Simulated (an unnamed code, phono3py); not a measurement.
## Scattering channels in CaO (Lime, Fm-3m), one at a time

Wanted: the sensitivity of κ of CaO (Lime) to the choices of the transport step.

Measurements to reproduce:
- thermal conductivity 27 W/m/K near room temperature (given in “Combining the AFLOW GIBBS and Elastic Libraries to efficiently and robustly screen thermo-mechanical properties of solids”, 2017, arXiv:1611.05714)
- thermal conductivity 27 W/m/K near room temperature (given in “Predicting the lattice thermal conductivity of solids by solving the Boltzmann transport equation: AFLOW - AAPL an automated, accurate and efficient framework”, 2017, arXiv:1611.05481)

Method: DFT LDA, scalar-relativistic, plane waves, PAW; PAW set soft_1; phono3py on the unnamed code's force constants, in phono3py 4.10.0.

### 1. The structure

Symmetry: Fm-3m, No. 225, cubic system. The conventional cell has a = 4.707 Å, b = 4.707 Å, c = 4.707 Å, α = 90.00°, β = 90.00°, γ = 90.00°. Ca has 6 O at 2.35 Å nearest. Nearest to O lie 6 Ca at 2.35 Å. Farther neighbours and most contacts between anions are not listed.

### 2. Relaxation-time solution

The base run: each mode relaxes on its own with natural isotopes, and rates are split into normal and umklapp parts.

Input file phono3py.yaml:

```yaml
phono3py:
  version: "4.10.0"
  frequency_unit_conversion_factor: 15.633302
  symmetry_tolerance: 1.00000e-05

physical_unit:
  atomic_mass: "AMU"
  length: "angstrom"

space_group:
  type: "Fm-3m"
  number: 225
  Hall_symbol: "-F 4 2 3"

primitive_matrix:
- [  1.000000000000000,  0.000000000000000,  0.000000000000000 ]
- [  0.000000000000000,  1.000000000000000,  0.000000000000000 ]
- [  0.000000000000000,  0.000000000000000,  1.000000000000000 ]

supercell_matrix:
- [   3,   0,   0 ]
- [   0,   3,   0 ]
- [   0,   0,   3 ]

# [primitive_cell block left out]
unit_cell:
  lattice:
  - [     0.000000000000000,     2.353680541300000,     2.353680541300000 ] # a
  - [     2.353680541300000,     0.000000000000000,     2.353680541300000 ] # b
  - [     2.353680541300000,     2.353680541300000,     0.000000000000000 ] # c
  points:
  - symbol: Ca # 1
    coordinates: [  0.000000000000000,  0.000000000000000,  0.000000000000000 ]
    mass: 40.078000
    reduced_to: 1
  - symbol: O # 2
    coordinates: [  0.500000000000000,  0.500000000000000,  0.500000000000000 ]
    mass: 15.999000
    reduced_to: 2

# [supercell block left out]
phonon_supercell_matrix:
- [   6,   0,   0 ]
- [   0,   6,   0 ]
- [   0,   0,   6 ]

# [phonon_primitive_cell block left out]
# [phonon_supercell block left out]
nac:
  born_effective_charge:
  - # 1 (Ca)
    - [  2.375246058980478,  0.000000000000000,  0.000000000000000 ]
    - [  0.000000000000000,  2.375246058980478,  0.000000000000000 ]
    - [  0.000000000000000,  0.000000000000000,  2.375246058980478 ]
  - # 2 (O)
    - [ -2.375246058980478,  0.000000000000000,  0.000000000000000 ]
    - [  0.000000000000000, -2.375246058980478,  0.000000000000000 ]
    - [  0.000000000000000,  0.000000000000000, -2.375246058980478 ]
  dielectric_constant:
    - [  3.870742920998764,  0.000000000000000,  0.000000000000000 ]
    - [  0.000000000000000,  3.870742920998764,  0.000000000000000 ]
    - [  0.000000000000000,  0.000000000000000,  3.870742920998764 ]
  unit_conversion_factor: 14.399645
```

On the command line:

```
phono3py phono3py.yaml --mesh 23 23 23 --br --isotope --nu --ts 100 150 200 300 400 500 600 800
```

The program printed:

```text
Rust backend (phonors) using rayon (8 threads).
Running in phono3py.load mode.
Spglib version 2.8.0
----------------------------- General settings -----------------------------
Run mode: conductivity-RTA
HDF5 data compression filter: gzip
Crystal structure was read from "phono3py.yaml".
Supercell (dim): [3 3 3]
Phonon supercell (dim-fc2): [6 6 6]
Primitive matrix:
  [1. 0. 0.]
  [0. 1. 0.]
  [0. 0. 1.]
Spacegroup: Fm-3m (225)
Use -v option to watch primitive cell, unit cell, and supercell structures.
NAC parameters were read from "phono3py.yaml".
fc3 was read from "fc3.hdf5".
fc2 was read from "fc2.hdf5".
----------------------------- Force constants ------------------------------
Max drift of fc3: -0.00000000 (xyx) -0.00000000 (xyx) -0.00000000 (xxy)
Max drift of fc2: -0.00000000 (yy) -0.00000000 (yy)
--------------------------- Calculation settings ---------------------------
Non-analytical term correction (NAC): True
NAC unit conversion factor:  14.39964
BZ integration: Tetrahedron-method
Temperature:  100.0  150.0  200.0  300.0  400.0 ... 800.0
Cutoff frequency: 0.01
Mesh sampling: [ 23 23 23 ]
Generating grid system ... [ 23 23 23 ]
fc3-r2q-transformation over three atoms: True
--------------------------- Phonon calculations ----------------------------
Use NAC by Gonze et al. (no real space sum in current implementation)
  PRB 50, 13035(R) (1994), PRB 55, 10355 (1997)
  G-cutoff distance: 1.40, Number of G-points: 307, Lambda: 0.29
Running harmonic phonon calculations...
-------------------- Lattice thermal conductivity (RTA) --------------------
Running heat capacity calculations...
Running velocity calculations...
Running isotope scattering calculations with tetrahedron method...
======================= Grid point 0 (1/364) =======================
q-point: ( 0.00  0.00  0.00)
Boundary mean free path (millimeter): 1000.000
Mass variance parameters: 2.98e-04 3.36e-05
Number of triplets: 364
Frequency     group velocity (x, y, z)     |gv|
  -0.000   (   0.000    0.000    0.000)    0.000
   0.000   (   0.000    0.000    0.000)    0.000
   0.000   (   0.000    0.000    0.000)    0.000
   8.705   (   0.000    0.000    0.000)    0.000
   8.705   (   0.000    0.000    0.000)    0.000
   8.705   (   0.000    0.000    0.000)    0.000
======================= Grid point 1 (2/364) =======================
q-point: ( 0.04  0.00  0.00)
Boundary mean free path (millimeter): 1000.000
Mass variance parameters: 2.98e-04 3.36e-05
Number of triplets: 1156
Frequency     group velocity (x, y, z)     |gv|
   0.808   ( -28.954   28.954   28.954)   50.150
   0.808   ( -28.954   28.954   28.954)   50.150
   1.306   ( -46.966   46.966   46.966)   81.347
   8.725   (  -1.430    1.430    1.430)    2.477
   8.725   (  -1.430    1.430    1.430)    2.477
  17.061   (   1.843   -1.843   -1.843)    3.192
[361 grid points left out]
======================= Grid point 2943 (364/364) =======================
q-point: (-0.26  0.48  0.22)
Boundary mean free path (millimeter): 1000.000
Mass variance parameters: 2.98e-04 3.36e-05
Number of triplets: 3180
Frequency     group velocity (x, y, z)     |gv|
   7.429   (  18.175    4.863   -0.000)   18.814
   8.263   ( -18.864   19.894   -0.000)   27.416
   8.354   (   2.362  -20.865    0.000)   20.998
  10.444   (  13.295   15.450   -0.000)   20.383
  10.667   (   1.515  -17.141    0.000)   17.208
  11.264   ( -18.807    4.639    0.000)   19.370
=================== End of collection of collisions ===================
----------- Thermal conductivity (W/m-k) with tetrahedron method -----------
#  T(K)        xx         yy         zz         yz         xz         xy
  100.0     150.588    150.588    150.588     -0.000     -0.000      0.000
  150.0      80.279     80.279     80.279     -0.000     -0.000      0.000
  200.0      56.716     56.716     56.716     -0.000     -0.000      0.000
  300.0      36.762     36.762     36.762     -0.000     -0.000      0.000
  400.0      27.479     27.479     27.479     -0.000     -0.000      0.000
  500.0      22.007     22.007     22.007     -0.000     -0.000      0.000
  600.0      18.374     18.374     18.374     -0.000     -0.000      0.000
  800.0      13.832     13.832     13.832     -0.000     -0.000      0.000

Thermal conductivity related properties were written into
"kappa-m232323.hdf5".
Summary of calculation was written in "phono3py.yaml".
```

It took 74 s on 8 threads of Arm Neoverse V1, shared host; peak memory 0.35 GiB; 8.8 min of CPU time.

This step gave:

```
κ at 300 K                                       : 36.76 W/m/K
κ xx, yy, zz at 300 K                            : 36.76, 36.76, 36.76 W/m/K
normal share of three-phonon scattering at 300 K : 0.618
```

W/m/K. Kappa, by row:

```
T (K)     xx     yy     zz  yz  xz  xy
  100  150.6  150.6  150.6   0   0   0
  150  80.28  80.28  80.28   0   0   0
  200  56.72  56.72  56.72   0   0   0
  300  36.76  36.76  36.76   0   0   0
  400  27.48  27.48  27.48   0   0   0
  500  22.01  22.01  22.01   0   0   0
  600  18.37  18.37  18.37   0   0   0
  800  13.83  13.83  13.83   0   0   0
```

The lattice thermal conductivity, xx by temperature:

```
temperature (K)  lattice thermal conductivity, xx (W/m/K)
            100                                       151
            150                                      80.3
            200                                      56.7
            300                                      36.8
            400                                      27.5
            500                                      22.0
            600                                      18.4
            800                                      13.8
```

Table of mean scattering rate at 300 K by frequency:

```
frequency (THz)  normal (1/ps)  umklapp (1/ps)
           0.36              -               -
           1.07         0.0107         0.00126
           1.78         0.0237         0.00778
           2.49         0.0685          0.0236
           3.20          0.142          0.0501
           3.91          0.217          0.0882
           4.63          0.188          0.0867
           5.34          0.199           0.114
           6.05           0.16           0.128
           6.76          0.114           0.101
           7.47         0.0984           0.104
           8.18          0.099           0.106
           8.89          0.329           0.109
           9.61          0.293           0.161
          10.32          0.227            0.15
          11.03          0.156            0.16
          11.74          0.186           0.313
          12.45          0.339           0.541
          13.16          0.653           0.656
          13.88           1.39           0.905
          14.59            3.1            1.74
          15.30           4.66            2.96
          16.01           3.59            2.47
          16.72              2           0.876
```

The base value at 300 K is 36.8 W/(m K).

The lattice thermal conductivity, xx is 36.8 W/m/K at 300 K, going as T^-1.0 above 200 K.

### 3. Two programs, one set of constants

This step: DFT LDA, scalar-relativistic, plane waves, PAW; PAW set soft_1 (unnamed code).

The unnamed code's figure includes its coherence part. Comparison, by row:

```
T (K)  unnamed RTA (W/m/K)  phono3py RTA (W/m/K)  difference (%)
  100               150.7                 150.6           -0.07
  150               80.41                 80.28           -0.16
  200               56.86                 56.72           -0.25
  300               36.94                 36.76           -0.49
  400               27.68                 27.48           -0.72
  500               22.22                 22.01           -0.95
  600                18.6                 18.37           -1.24
  800               14.08                 13.83           -1.78
```

### 4. Without isotopes, third order supercell 3×3×3, supercell 6×6×6

Leaving out the isotope term shows how much the natural mass disorder scatters.

This step: DFT LDA, scalar-relativistic, plane waves, PAW; PAW set soft_1; phono3py on the unnamed code's force constants (phono3py 4.10.0).

phono3py.yaml is that of step 2.

On the command line:

```
phono3py phono3py.yaml --mesh 23 23 23 --br --ts 100 150 200 300 400 500 600 800
```

The program printed:

```text
[banner, memory and clock lines left out]
Rust backend (phonors) using rayon (8 threads).
Running in phono3py.load mode.
Spglib version 2.8.0
----------------------------- General settings -----------------------------
Run mode: conductivity-RTA
HDF5 data compression filter: gzip
Crystal structure was read from "phono3py.yaml".
Supercell (dim): [3 3 3]
Phonon supercell (dim-fc2): [6 6 6]
Primitive matrix:
  [1. 0. 0.]
  [0. 1. 0.]
  [0. 0. 1.]
Spacegroup: Fm-3m (225)
Use -v option to watch primitive cell, unit cell, and supercell structures.
NAC parameters were read from "phono3py.yaml".
fc3 was read from "fc3.hdf5".
fc2 was read from "fc2.hdf5".
----------------------------- Force constants ------------------------------
Max drift of fc3: -0.00000000 (xyx) -0.00000000 (xyx) -0.00000000 (xxy)
Max drift of fc2: -0.00000000 (yy) -0.00000000 (yy)
--------------------------- Calculation settings ---------------------------
Non-analytical term correction (NAC): True
NAC unit conversion factor:  14.39964
BZ integration: Tetrahedron-method
Temperature:  100.0  150.0  200.0  300.0  400.0 ... 800.0
Cutoff frequency: 0.01
Mesh sampling: [ 23 23 23 ]
Generating grid system ... [ 23 23 23 ]
fc3-r2q-transformation over three atoms: True
--------------------------- Phonon calculations ----------------------------
  PRB 50, 13035(R) (1994), PRB 55, 10355 (1997)
  G-cutoff distance: 1.40, Number of G-points: 307, Lambda: 0.29
Running harmonic phonon calculations...
-------------------- Lattice thermal conductivity (RTA) --------------------
Running heat capacity calculations...
Running velocity calculations...
======================= Grid point 0 (1/364) =======================
q-point: ( 0.00  0.00  0.00)
Boundary mean free path (millimeter): 1000.000
Number of triplets: 364
Frequency     group velocity (x, y, z)     |gv|
  -0.000   (   0.000    0.000    0.000)    0.000
   0.000   (   0.000    0.000    0.000)    0.000
   0.000   (   0.000    0.000    0.000)    0.000
   8.705   (   0.000    0.000    0.000)    0.000
   8.705   (   0.000    0.000    0.000)    0.000
   8.705   (   0.000    0.000    0.000)    0.000
======================= Grid point 1 (2/364) =======================
q-point: ( 0.04  0.00  0.00)
Boundary mean free path (millimeter): 1000.000
Number of triplets: 1156
Frequency     group velocity (x, y, z)     |gv|
   0.808   ( -28.954   28.954   28.954)   50.150
   0.808   ( -28.954   28.954   28.954)   50.150
   1.306   ( -46.966   46.966   46.966)   81.347
   8.725   (  -1.430    1.430    1.430)    2.477
   8.725   (  -1.430    1.430    1.430)    2.477
  17.061   (   1.843   -1.843   -1.843)    3.192
[361 grid points left out]
======================= Grid point 2943 (364/364) =======================
q-point: (-0.26  0.48  0.22)
Boundary mean free path (millimeter): 1000.000
Number of triplets: 3180
Frequency     group velocity (x, y, z)     |gv|
   7.429   (  18.175    4.863   -0.000)   18.814
   8.263   ( -18.864   19.894   -0.000)   27.416
   8.354   (   2.362  -20.865    0.000)   20.998
  10.444   (  13.295   15.450   -0.000)   20.383
  10.667   (   1.515  -17.141    0.000)   17.208
  11.264   ( -18.807    4.639    0.000)   19.370
=================== End of collection of collisions ===================
----------- Thermal conductivity (W/m-k) with tetrahedron method -----------
#  T(K)        xx         yy         zz         yz         xz         xy
  100.0     180.902    180.902    180.902     -0.000     -0.000      0.000
  150.0      91.578     91.578     91.578     -0.000     -0.000      0.000
  200.0      62.585     62.585     62.585     -0.000     -0.000      0.000
  300.0      39.246     39.246     39.246     -0.000     -0.000      0.000
  400.0      28.866     28.866     28.866     -0.000     -0.000      0.000
  500.0      22.896     22.896     22.896     -0.000     -0.000      0.000
  600.0      18.995     18.995     18.995     -0.000     -0.000      0.000
  800.0      14.184     14.184     14.184     -0.000     -0.000      0.000

Thermal conductivity related properties were written into
"kappa-m232323.hdf5".
Summary of calculation was written in "phono3py.yaml".
```

Elapsed: 66 s, on 8 threads; peak memory 0.35 GiB.

Numbers from this step:

- κ at 300 K: 39.25 W/m/K
- κ xx, yy, zz at 300 K: 39.25, 39.25, 39.25 W/m/K

W/m/K. Kappa, by row:

```
T (K)     xx     yy     zz  yz  xz  xy
  100  180.9  180.9  180.9   0   0   0
  150  91.58  91.58  91.58   0   0   0
  200  62.59  62.59  62.59   0   0   0
  300  39.25  39.25  39.25   0   0   0
  400  28.87  28.87  28.87   0   0   0
  500   22.9   22.9   22.9   0   0   0
  600  18.99  18.99  18.99   0   0   0
  800  14.18  14.18  14.18   0   0   0
```

κ at 300 K goes from 36.8 in the base run to 39.2 W/(m K).

### 5. Another q-mesh, third order supercell 3×3×3, supercell 6×6×6

The q-mesh of the transport sums changes, with the same scattering terms.

phono3py.yaml is that of step 4.

On the command line:

```
phono3py phono3py.yaml --mesh 5 5 5 --br --isotope --ts 100 300 600
```

The program printed:

```text
[banner, memory and clock lines left out]
Rust backend (phonors) using rayon (8 threads).
Running in phono3py.load mode.
Spglib version 2.8.0
----------------------------- General settings -----------------------------
Run mode: conductivity-RTA
HDF5 data compression filter: gzip
Crystal structure was read from "phono3py.yaml".
Supercell (dim): [3 3 3]
Phonon supercell (dim-fc2): [6 6 6]
Primitive matrix:
  [1. 0. 0.]
  [0. 1. 0.]
  [0. 0. 1.]
Spacegroup: Fm-3m (225)
Use -v option to watch primitive cell, unit cell, and supercell structures.
NAC parameters were read from "phono3py.yaml".
fc3 was read from "fc3.hdf5".
fc2 was read from "fc2.hdf5".
----------------------------- Force constants ------------------------------
Max drift of fc3: -0.00000000 (xyx) -0.00000000 (xyx) -0.00000000 (xxy)
Max drift of fc2: -0.00000000 (yy) -0.00000000 (yy)
--------------------------- Calculation settings ---------------------------
Non-analytical term correction (NAC): True
NAC unit conversion factor:  14.39964
BZ integration: Tetrahedron-method
Temperature:  100.0  300.0  600.0
Cutoff frequency: 0.01
Mesh sampling: [ 5 5 5 ]
Generating grid system ... [ 5 5 5 ]
fc3-r2q-transformation over three atoms: True
--------------------------- Phonon calculations ----------------------------
  PRB 50, 13035(R) (1994), PRB 55, 10355 (1997)
  G-cutoff distance: 1.40, Number of G-points: 307, Lambda: 0.29
Running harmonic phonon calculations...
-------------------- Lattice thermal conductivity (RTA) --------------------
Running heat capacity calculations...
Running velocity calculations...
Running isotope scattering calculations with tetrahedron method...
======================= Grid point 0 (1/10) =======================
q-point: ( 0.00  0.00  0.00)
Boundary mean free path (millimeter): 1000.000
Mass variance parameters: 2.98e-04 3.36e-05
Number of triplets: 10
Frequency     group velocity (x, y, z)     |gv|
  -0.000   (   0.000    0.000    0.000)    0.000
   0.000   (   0.000    0.000    0.000)    0.000
   0.000   (   0.000    0.000    0.000)    0.000
   8.705   (   0.000    0.000    0.000)    0.000
   8.705   (   0.000    0.000    0.000)    0.000
   8.705   (   0.000    0.000    0.000)    0.000
======================= Grid point 1 (2/10) =======================
q-point: ( 0.20  0.00  0.00)
Boundary mean free path (millimeter): 1000.000
Mass variance parameters: 2.98e-04 3.36e-05
Number of triplets: 19
Frequency     group velocity (x, y, z)     |gv|
   3.439   ( -22.513   22.513   22.513)   38.994
   3.439   ( -22.513   22.513   22.513)   38.994
   5.806   ( -42.601   42.601   42.601)   73.788
   9.105   (  -5.338    5.338    5.338)    9.246
   9.105   (  -5.338    5.338    5.338)    9.246
  16.626   (   7.023   -7.023   -7.023)   12.164
[7 grid points left out]
======================= Grid point 40 (10/10) =======================
q-point: ( 0.60  0.40  0.20)
Boundary mean free path (millimeter): 1000.000
Mass variance parameters: 2.98e-04 3.36e-05
Number of triplets: 39
Frequency     group velocity (x, y, z)     |gv|
   6.740   (   0.000    2.154   22.697)   22.799
   7.498   (  -0.000   26.458   12.255)   29.158
   9.124   (  -0.000    0.112  -10.456)   10.456
  10.119   (   0.000   -2.358   13.582)   13.785
  10.141   (  -0.000   14.704    3.975)   15.232
  12.429   (   0.000   -4.305  -38.356)   38.597
=================== End of collection of collisions ===================
----------- Thermal conductivity (W/m-k) with tetrahedron method -----------
#  T(K)        xx         yy         zz         yz         xz         xy
  100.0      73.420     73.420     73.420     -0.000     -0.000      0.000
  300.0      31.190     31.190     31.190     -0.000     -0.000      0.000
  600.0      16.397     16.397     16.397     -0.000     -0.000      0.000

Thermal conductivity related properties were written into
"kappa-m555.hdf5".
Summary of calculation was written in "phono3py.yaml".
```

Run time: 3.6 s. Hardware: 8 threads; peak memory 0.35 GiB; 3.8 s of CPU time.

Numbers from this step:

| Quantity | Value |
| --- | --- |
| κ at 300 K | 31.19 W/m/K |
| κ xx, yy, zz at 300 K | 31.19, 31.19, 31.19 W/m/K |

W/m/K. Kappa, by row:

```
T (K)     xx     yy     zz  yz  xz  xy
  100  73.42  73.42  73.42   0   0   0
  300  31.19  31.19  31.19   0   0   0
  600   16.4   16.4   16.4   0   0   0
```

This mesh is too coarse for the transport sums: κ at 300 K comes out at 31.2 against 36.8 W/(m K) in the base run.

[end of part 1 of 5]

[Logs are printed without paths, hosts, clocks, repeated set-up lines and the standing remarks that a program may print on its own settings, such as how far it seeks lower states.]

[Hosts, paths, dates, database ids (printed as entryN), source tags and the programs' standing remarks are cut or masked in the printed files.]

[A step with changed settings may run another functional than the one named; its input shows which.]
